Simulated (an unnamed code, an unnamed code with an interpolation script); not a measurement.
An input for the unnamed code (VInO4 (Cmcm)):

```yaml
crystal:
  lattice:
    - [2.8825, -4.271, 0.0]
    - [2.8825, 4.271, 0.0]
    - [0.0, 0.0, 6.592]
  atoms:
    - { symbol: V, position: [0.63742, 0.36258, 0.25] }
    - { symbol: V, position: [0.36258, 0.63742, 0.75] }
    - { symbol: In, position: [0.0, 0.0, 0.0] }
    - { symbol: In, position: [0.0, 0.0, 0.5] }
    - { symbol: O, position: [0.7497, 0.2503, 0.0434] }
    - { symbol: O, position: [0.2503, 0.7497, 0.5434] }
    - { symbol: O, position: [0.2503, 0.7497, 0.9566] }
    - { symbol: O, position: [0.7497, 0.2503, 0.4566] }
    - { symbol: O, position: [0.7806, 0.738, 0.25] }
    - { symbol: O, position: [0.2194, 0.262, 0.75] }
    - { symbol: O, position: [0.738, 0.7806, 0.75] }
    - { symbol: O, position: [0.262, 0.2194, 0.25] }
kpoints:
  mp_grid: { grid: [4, 4, 2] }
  band_path:
    path:
      - [[0.0, 0.0, 0.0], [-0.5, 0.5, 0.0], [-0.36387267, 0.63612733, 0.0]]
      - [[0.36387267, 0.36387267, 0.0], [0.0, 0.0, 0.0], [0.0, 0.0, 0.5], [0.36387267, 0.36387267, 0.5]]
      - [[-0.36387267, 0.63612733, 0.5], [-0.5, 0.5, 0.5], [-0.5, 0.5, 0.0]]
      - [[0.0, 0.0, 0.0], [0.0, 0.5, 0.0], [0.0, 0.5, 0.5], [0.0, 0.0, 0.5], [-0.5, 0.5, 0.5]]
    npoints: 10
hamiltonian:
  xc: lda
  pseudopotentials: { kind: paw, paw: { folder: soft_1 }, xc_functional: pbe }
scf:
  occupations: { method: fermi_dirac, width: 0.02 }
  n_extra_bands: 86
output:
  eigenvalues: true
  fatbands: true
  write_density: true
  write_potential: true
  elf: true
  volumetric_format: npy
```

```sh
dft run input.yaml --threads 8 --pin off --max-ram 18432MiB --backend cpu --events-out ev --progress --plain --runs-dir out
```

How long will it take on 8 threads of Arm Neoverse V2, shared host, and how much memory?

It took 21 s; on shared hardware allow 11 s to 43 s. Peak host memory was 1.9 GiB. The sizes that set the cost: 3165 plane waves a state, 14 irreducible k points and 10 SCF cycles.

[Paths, hosts, dates, memory and timing lines, banners, echoed tables and standing remarks are left out of the program output.]

[Logs are printed without paths, hosts, clocks, repeated set-up lines and the standing remarks that a program may print on its own settings, such as how far it seeks lower states.]

[Runs of the session that timed out or met a known fault of the program may be left out.]

[Hosts, paths, dates, database ids (printed as entryN), source tags and the programs' standing remarks are cut or masked in the printed files.]
